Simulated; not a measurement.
## EuMg2Sb2: which magnetic order is lowest

Aim: find out whether EuMg2Sb2 carries moments, and which collinear order costs least.

Main program and level: unnamed code; PBE with U = 6 eV on Eu f; plane-wave spin-polarised DFT, collinear, PAW, self-consistent single point; PAW set soft_1.

Experimental background.

For EuMg2Sb2, trigonal CaAl2Si2-type (flux-grown single crystal, 1.8 K), “A-type antiferromagnetic order in semiconducting EuMg2Sb2 single crystals” (2022, arxiv:2204.05261) gives, by isothermal magnetization up to 5.5 T: moment (saturation moment per Eu, both field directions) 7 ± 0.5 μB [field-induced saturation moment above the critical fields, not the zero-field ordered …].

## (1) Starting point

Symmetry: P-3m1, No. 164, trigonal system. The conventional cell has a = 4.695 Å, b = 4.695 Å, c = 7.724 Å, α = 90.00°, β = 90.00°, γ = 120.00°. Eu has 6 Sb at 3.34 Å nearest. Nearest to Mg lie 4 Sb at 2.86 to 2.92 Å. Nearest to Sb lie 4 Mg at 2.86 to 2.92 Å and 3 Eu at 3.34 Å. Farther neighbours are not listed.

## (2) Order 1, typed as ferro +

The density is converged from the given moments; the state reached depends on that start.

All moments start parallel, the simplest order.

Contents of input.yaml:

```yaml
crystal:
  lattice:
    - [4.695, 0.0, 0.0]
    - [-2.3475, 4.0659892708, 0.0]
    - [0.0, 0.0, 7.724]
  atoms:
    - { symbol: Eu, position: [0.0, 0.0, 0.0], spin: 7.0 }
    - { symbol: Mg, position: [0.3333333333, 0.6666666667, 0.6308] }
    - { symbol: Mg, position: [0.6666666667, 0.3333333333, 0.3692] }
    - { symbol: Sb, position: [0.6666666667, 0.3333333333, 0.7471] }
    - { symbol: Sb, position: [0.3333333333, 0.6666666667, 0.2529] }
magnetization:
  spin_polarized: true
kpoints:
  mp_grid: { grid: [8, 8, 4] }
hamiltonian:
  xc: pbe
  hubbard:
    sites: [{ species: Eu, l: f, u_eff: 6.0 }]
    projectors: ortho-atomic
  pseudopotentials: { kind: paw, paw: { folder: soft_1 } }
scf:
  occupations: { method: fermi_dirac, width: 0.05 }
  lower_state_search: "off"
checkpoint:
  write: ground.run
  compress: false
  write_wavefunctions: false
  write_every: 100000
```

Run with:

```
> dft run input.yaml --threads 4 --pin off --max-ram 8192MiB --backend cpu --events-out ev --progress --plain --runs-dir out
```

Numbers of over 12 decimals in the logs are rounded to 6 here.

The program printed:

```text
Engine: dft, x86_64-unknown-linux-gnu
Pseudopotentials: kind: paw
Pseudopotential: Eu, paw, valence charge 17, recommended cutoff 420 eV (normal), soft_1/Eu.paw
Pseudopotential: Mg, paw, valence charge 10, recommended cutoff 420 eV (normal), soft_1/Mg.paw
Pseudopotential: Sb, paw, valence charge 15, recommended cutoff 420 eV (normal), soft_1/Sb.paw
Functional definition: PBE
  parameter kappa = 0.804
  parameter beta = 0.066725
  exchange = pbe_x(kappa = kappa, mu = beta*pi^2/3)
  correlation = pbe_c(beta = beta)
Crystal: 5 atoms, lattice volume = 147.450 Å³
Basis set: ecut = 420 eV, 2875 PW (Γ)
Bands: 45, of which v1, the nominal top of the filled ones, is band 34 counted from 1 (33 counted from 0)
Symmetry: 12 space group operations
Space group: P-3m1 (ITA 164), of the structure as read, at distance tolerance 5.3e-5 Å
Magnetic group: BNS 164.85 (UNI 1315), of the structure as read, at distance tolerance 5.3e-5 Å
k-points: 35 of 256
Non-local potential: Eu, projectors of the file, l = 0: 3, l = 1: 2, l = 2: 2, l = 3: 3
Non-local potential: Mg, projectors of the file, l = 0: 3, l = 1: 2, l = 2: 1
Non-local potential: Sb, projectors of the file, l = 0: 2, l = 1: 2, l = 2: 2, l = 3: 1
PAW form: soft (Blöchl's): semilocal exchange-correlation on the pseudo side does not see the compensation charge
PAW one-centre angular grid: Eu, 590 points (default); XC on 64 Gauss nodes
PAW one-centre angular grid: Mg, 110 points (default); XC on 64 Gauss nodes
PAW one-centre angular grid: Sb, 590 points (default); XC on 64 Gauss nodes
Initial density: superposition of atomic densities (chi_scale 0.1, normalization cell)
Starting moments: Σ|m| = 7 μB on 1 of 5 sites
Initial wavefunctions: pseudopotential atomic-orbital guess
Functional: x = pbe(κ = 0.804, μ = 0.219515), c = pbe(β = 0.066725)
SCF iter   1: F=—  HF=-25585.790642 eV  |F-HF|=—  |Δ(HF+E_count)|=         —  Δρ=1.53e-1 (↑1.53e-1 ↓1.12e-1)  dr2=4.89e0  dr2_m=2.37e1  M=7.000 μB ∫|m|=7.604 μB  β_m=1.00  ethr=3.10e-3  ⟨swp⟩=7.3  Hψ=13168  notcnv=0  defer=1
preconditioner: auto → Resta (q_TF=auto, 2.392 Å⁻¹)  ε∞=4.7  [insulator: Δε(μ)=0.432 eV  Ē_g=7.597 eV  σ=0.050 eV  W_gap=0.97  n_scr=34 (ndim 8)  ℏωp=14.7 eV  f_vac=0.007  D(μ)=0.01/eV (n_scr^D=0)  ε∞_Penn≈4.7]
spin=Collinear: Resta preconditioning applied to the charge; magnetization (m = ρ↑ − ρ↓) channel mixes plain (no charge-response kernel on spin).
SCF iter   2: F=—  HF=-25579.340026 eV  |F-HF|=—  |Δ(HF+E_count)|=    6.45e0  Δρ=2.78e-2 (↑2.78e-2 ↓1.31e-2)  dr2=1.53e0  dr2_m=4.20e-1  M=7.000 μB ∫|m|=7.351 μB  β_m=1.00  ethr=3.10e-3  ⟨swp⟩=3.0  Hψ=7442  notcnv=0  defer=294
SCF iter   3: F=—  HF=-25581.444538 eV  |F-HF|=—  |Δ(HF+E_count)|=    2.10e0  Δρ=6.42e-3 (↑6.42e-3 ↓4.92e-3)  dr2=2.88e-1  dr2_m=3.97e-3  M=7.000 μB ∫|m|=7.256 μB  β_m=1.00  ethr=2.29e-3  ⟨swp⟩=3.3  Hψ=5550  notcnv=0  defer=296
SCF iter   4: F=—  HF=-25584.196340 eV  |F-HF|=—  |Δ(HF+E_count)|=    2.75e0  Δρ=2.90e-3 (↑2.90e-3 ↓2.55e-3)  dr2=4.10e-2  dr2_m=5.80e-3  M=7.000 μB ∫|m|=7.224 μB  β_m=0.30  ethr=4.30e-4  ⟨swp⟩=3.6  Hψ=6067  notcnv=0  defer=303
SCF iter   5: F=—  HF=-25585.895580 eV  |F-HF|=—  |Δ(HF+E_count)|=    1.70e0  Δρ=3.24e-3 (↑1.23e-3 ↓3.24e-3)  dr2=8.10e-3  dr2_m=5.96e-3  M=7.000 μB ∫|m|=7.221 μB  β_m=0.30  ethr=6.12e-5  ⟨swp⟩=3.1  Hψ=6545  notcnv=0  defer=272
Mixer restart at iter 5: flushing history
spin-set hold released at iteration 5 (site moments contracting): the magnetisation degrees of freedom join the quasi-Newton model from the next iteration; the mixer history was flushed
SCF iter   6: F=—  HF=-25586.483266 eV  |F-HF|=—  |Δ(HF+E_count)|=   5.88e-1  Δρ=3.11e-3 (↑1.95e-3 ↓3.11e-3)  dr2=3.26e-3  dr2_m=8.21e-3  M=7.000 μB ∫|m|=7.214 μB  β_m=0.61  ethr=1.21e-5  ⟨swp⟩=2.4  Hψ=5272  notcnv=0  defer=272
SCF iter   7: F=—  HF=-25587.210071 eV  |F-HF|=—  |Δ(HF+E_count)|=   7.27e-1  Δρ=1.19e-3 (↑7.74e-4 ↓1.19e-3)  dr2=4.08e-4  dr2_m=1.24e-3  M=7.000 μB ∫|m|=7.206 μB  β_m=0.66  ethr=4.86e-6  ⟨swp⟩=3.5  Hψ=7157  notcnv=0  defer=268
SCF iter   8: F=—  HF=-25587.214308 eV  |F-HF|=—  |Δ(HF+E_count)|=   4.24e-3  Δρ=8.70e-4 (↑8.70e-4 ↓3.41e-4)  dr2=5.35e-4  dr2_m=4.68e-4  M=7.000 μB ∫|m|=7.205 μB  β_m=0.69  ethr=6.09e-7  ⟨swp⟩=2.6  Hψ=5738  notcnv=0  defer=268
SCF iter   9: F=—  HF=-25587.214300 eV  |F-HF|=—  |Δ(HF+E_count)|=   8.01e-6  Δρ=1.30e-4 (↑5.80e-5 ↓1.30e-4)  dr2=4.70e-5  dr2_m=6.95e-6  M=7.000 μB ∫|m|=7.207 μB  β_m=0.70  ethr=6.09e-7  ⟨swp⟩=2.0  Hψ=4859  notcnv=0  defer=268
SCF iter  10: F=—  HF=-25587.214325 eV  |F-HF|=—  |Δ(HF+E_count)|=   2.45e-5  Δρ=4.41e-5 (↑3.04e-5 ↓4.41e-5)  dr2=1.42e-5  dr2_m=3.87e-7  M=7.000 μB ∫|m|=7.207 μB  β_m=0.85  ethr=7.02e-8  ⟨swp⟩=2.0  Hψ=4206  notcnv=0  defer=268
SCF iter  11: F=—  HF=-25587.214341 eV  |F-HF|=—  |Δ(HF+E_count)|=   1.58e-5  Δρ=1.05e-5 (↑1.05e-5 ↓1.04e-5)  dr2=1.37e-6  dr2_m=3.11e-8  M=7.000 μB ∫|m|=7.207 μB  β_m=0.89  ethr=2.12e-8  ⟨swp⟩=2.0  Hψ=3700  notcnv=0  defer=268
SCF iter  12: F=-25587.214343 eV  HF=-25587.214343 eV  |F-HF|=8.10e-8  |Δ(HF+E_count)|=   2.05e-6  Δρ=2.83e-6 (↑2.49e-6 ↓2.83e-6)  dr2=6.52e-8  dr2_m=1.13e-9  M=7.000 μB ∫|m|=7.207 μB  ethr=1.49e-10  ⟨swp⟩=14.3  Hψ=16411  notcnv=0
SCF 1 converged in 12 iterations: F = -25587.214343 eV  dr2 = 6.52e-8
  greatest PAW one-centre occupation: 1.001 electrons in one spin orbital (limit 2), on the Eu atom at site 0 (counted from 0), in its partial waves of l = 0
SCF converged after 12 iterations
Magnetization: 7.0000 μB (37.0000 up, 30.0000 down)
Absolute magnetization: 7.2078 μB (∫|ρ↑−ρ↓|, with the PAW one-centre terms)
Spin contamination: 0.0128 ħ² per cell (⟨S²⟩ above its minimum at these occupations)
Per-site moments (μB) at R_I (Å): [(6.950024, 1.378234), (-0.00782788, 1.177947), (-0.00782788, 1.177947), (-0.022990, 1.177947), (-0.022990, 1.177947)]
Free energy (F): -25587.214343 eV
Harris-Foulkes:  -25587.214343 eV  (|F-HF|=8.10e-8)
Internal energy: -25587.214288 eV  (E = F + TS)
E sigma→0 (E₀):  -25587.214315 eV
Entropy (-TS):   -0.000055 eV (-0.011 meV/atom)
Fermi energy:    8.233462 eV
--- Per-component energies (eV) ---
  E_band       = -1105.589869
  E_kinetic    = 759.511460
  E_local      = -9141.718704  (includes V_loc(G=0)·N_el)
  E_nonlocal   = 1857.259916
  E_hartree    = 3514.040050
  E_xc         = -395.147357
  E_vxc        = -418.707238  (∫ρ·V_xc dr)
  E_hubbard    = 0.116003  (on-site DFT+U / exact-exchange correction)
  E_vhub       = -20.697246  (the Hubbard potential's part of the band-sum identity)
  E_paw        = -16167.555176  (= ΣΔE_a)
  E_vpaw       = -1169.316022  (= ΣTr[D̂ρ^β])
  E_aug_tail   = -0.000062  (compensation charges beyond the density's cutoff)
  E_ewald      = -6013.720419
  E_smearing   = -0.000055  (= −TS)
  E_closure    = 0.000000  (closes the sum)
  Σ components = -25587.214343   (vs F -25587.214343, Δ=0.00e0)
Occupation matrices written to <dir>
```

Run time: 17 s. Hardware: 4 threads of Intel Xeon Platinum 8259CL at 2.50GHz (Skylake/Cascade Lake), shared host; peak memory 0.79 GiB; 48 s of CPU time.

Reading the cycles: dr2 is the Hartree energy of the density residual (eV), the measure of convergence; HF is the Harris–Foulkes estimate of the energy, which meets the free energy F at convergence.

Site moment by atom:

```
atom  site moment (μB)
 Eu1              6.95
 Mg2             -0.01
 Mg3             -0.01
 Sb4             -0.02
 Sb5             -0.02
```

The run ends ferromagnetic, with moments up to 6.95 μB.

## (3) Run 2 (antiferro q=(0,1/2,0) +−)

Wavevectors q are in fractions of the reciprocal vectors of the first cell as typed.

Opposed moments come next; the k mesh has the same density, so that energies compare.

The cell is doubled to 10 atoms to hold this order.

input.yaml, the sections that differ from step 2:

```yaml
crystal:
  lattice:
    - [4.695, 0.0, 0.0]
    - [-4.695, 8.1319785416, 0.0]
    - [0.0, 0.0, 7.724]
  atoms:
    - { symbol: Eu, position: [0.0, 0.0, 0.0], spin: 7.0 }
    - { symbol: Eu, position: [0.0, 0.5, 0.0], spin: -7.0 }
    - { symbol: Mg, position: [0.3333333333, 0.3333333334, 0.6308] }
    - { symbol: Mg, position: [0.3333333333, 0.8333333333, 0.6308] }
    - { symbol: Mg, position: [0.6666666667, 0.1666666666, 0.3692] }
    - { symbol: Mg, position: [0.6666666667, 0.6666666666, 0.3692] }
    - { symbol: Sb, position: [0.6666666667, 0.1666666666, 0.7471] }
    - { symbol: Sb, position: [0.6666666667, 0.6666666666, 0.7471] }
    - { symbol: Sb, position: [0.3333333333, 0.3333333334, 0.2529] }
    - { symbol: Sb, position: [0.3333333333, 0.8333333333, 0.2529] }
kpoints:
  mp_grid: { grid: [8, 4, 4] }
# magnetization, hamiltonian, scf, checkpoint: as in step 2
```

The program printed:

```text
[...]
Crystal: 10 atoms, lattice volume = 294.900 Å³
Basis set: ecut = 420 eV, 5761 PW (Γ)
Bands: 89, of which v1, the nominal top of the filled ones, is band 67 counted from 1 (66 counted from 0)
Symmetry: 4 space group operations
[...]
k-points: 46 of 128
[...]
Starting moments: Σ|m| = 14 μB on 2 of 10 sites
Starting magnetic order: antiferromagnet; a translation exchanges its spin sublattices: spin-degenerate at every k-point
[...]
WARN: the translation (0, 0.5, 0) carries every atom to within crystal.symmetry.tolerance of an atom of its element with the starting moment reversed, but both spin channels are solved: site 2 translated lies 7.07e-11 (fractional; 4.07e-10 Å) from site 3 (counted from 0 in this solve's list of atoms, which can differ from the deck's where the deck declares a space group, asks for a supercell or sets defects), and one [...]
SCF iter   1: F=—  HF=-51171.673758 eV  |F-HF|=—  |Δ(HF+E_count)|=         —  Δρ=1.35e-1 (↑1.35e-1 ↓1.35e-1)  dr2=9.85e0  dr2_m=4.73e1  M=-0.000 μB ∫|m|=15.008 μB  β_m=1.00  ethr=3.10e-3  ⟨swp⟩=6.0  Hψ=32861  notcnv=0  defer=47
[...]
SCF iter  13: F=-51174.428399 eV  HF=-51174.428399 eV  |F-HF|=1.62e-9  |Δ(HF+E_count)|=   2.25e-7  Δρ=1.13e-6 (↑1.13e-6 ↓9.43e-7)  dr2=1.37e-8  dr2_m=1.04e-9  M=0.000 μB ∫|m|=14.353 μB  ethr=7.46e-11  ⟨swp⟩=3.4  Hψ=16822  notcnv=0
SCF 1 converged in 13 iterations: F = -51174.428399 eV  dr2 = 1.37e-8
[...]
SCF converged after 13 iterations
Magnetization: 0.0000 μB (67.0000 up, 67.0000 down)
Absolute magnetization: 14.3549 μB (∫|ρ↑−ρ↓|, with the PAW one-centre terms)
[...]
Per-site moments (μB) at R_I (Å): [(6.953062, 1.378234), (-6.953060, 1.378234), (-0.00388317, 1.177947), (0.00388308, 1.177947), (0.00388308, 1.177947), (-0.00388317, 1.177947), (-0.00479227, 1.177947), (0.00479222, 1.177947), (0.00479222, 1.177947), (-0.00479227, 1.177947)]
Free energy (F): -51174.428399 eV
[...]
Internal energy: -51174.428358 eV  (E = F + TS)
E sigma→0 (E₀):  -51174.428379 eV
Entropy (-TS):   -0.000040 eV (-0.004 meV/atom)
Fermi energy:    8.241555 eV
[...]
Occupation matrices written to <dir>
```

Elapsed: 64 s, on 4 threads; peak memory 2.3 GiB.

Site moment by atom:

```
atom  site moment (μB)
 Eu1              6.95
 Eu2             -6.95
 Mg3              0.00
 Mg4              0.00
 Mg5              0.00
 Mg6              0.00
 Sb7              0.00
 Sb8              0.00
 Sb9              0.00
Sb10              0.00
```

The run ends antiferromagnetic, with moments up to 6.95 μB.

## (4) Energies of the orders

Lowest of the starts tried; no proof of the ground state. Ranking, by row:

```
             typed order        final state  order kept  energy over the lowest (meV an atom)  energy (meV a magnetic atom)  largest moment (μB)  net moment (μB a cell)  atoms
                 ferro +      ferromagnetic         yes                                     0                             0                 6.95                       7      5
antiferro q=(0,1/2,0) +-  antiferromagnetic         yes                                 0.029                         0.144                6.953                       0     10
```

## (5) Summary of results

| Property | Result |
| --- | --- |
| lowest state found | ferromagnetic (typed ferro +) |
| largest site moment in that state | 6.95 μB |
| net moment a cell in that state | 7 μB |
| next state | antiferromagnetic, 0.144 meV a magnetic atom higher |

In words: Of the runs that finished, the ferromagnetic state from the start «ferro +» lies lowest, with moments up to 6.95 μB, 0.14 meV a magnetic atom below the next, an antiferromagnetic state. The two lowest states lie so close that the mesh, the functional or spin–orbit coupling could swap them. The moments on Eu change by no more than 1 % between the orders, so they keep their size.

**Limits.** Only 2 distinct end states were reached, which is no proof of the ground state: further patterns and wavevectors are not in the ranking. Computed site moments are spin alone, and a bulk measurement is set against the net moment of the parallel state; measured ones hold the orbital part as well. The cell is a database entry; whether it is the phase that this substance takes at low temperature was not checked, so the results belong to this structure alone. The program's own search for lower states was off in the run that this rests on. The 4f shell is half filled, so it carries no orbital moment to first order.

Calculation against experiment:

| quantity | measured | PBE with U = 6 eV on Eu f |
| --- | --- | --- |
| moment (net of the parallel state, a Eu) (μB) | 7 | 7.00 (+0.0 %) |

Measured values from arxiv:2204.05261 (2022).

Verdict: The moment matches within 0.05 %. No cell relaxation is part of this session.

[Logs and program files are shortened in this print: banners, set-up blocks, solver, clock and traceback lines can be left out without a mark of their own.]

[Logs are printed without paths, hosts, clocks, repeated set-up lines and the standing remarks that a program may print on its own settings, such as how far it seeks lower states.]

[Hosts, paths, dates, database ids (printed as entryN), source tags and the programs' standing remarks are cut or masked in the printed files.]

[Where a cell is said to come from a database of computed structures, the database is the Materials Project.]
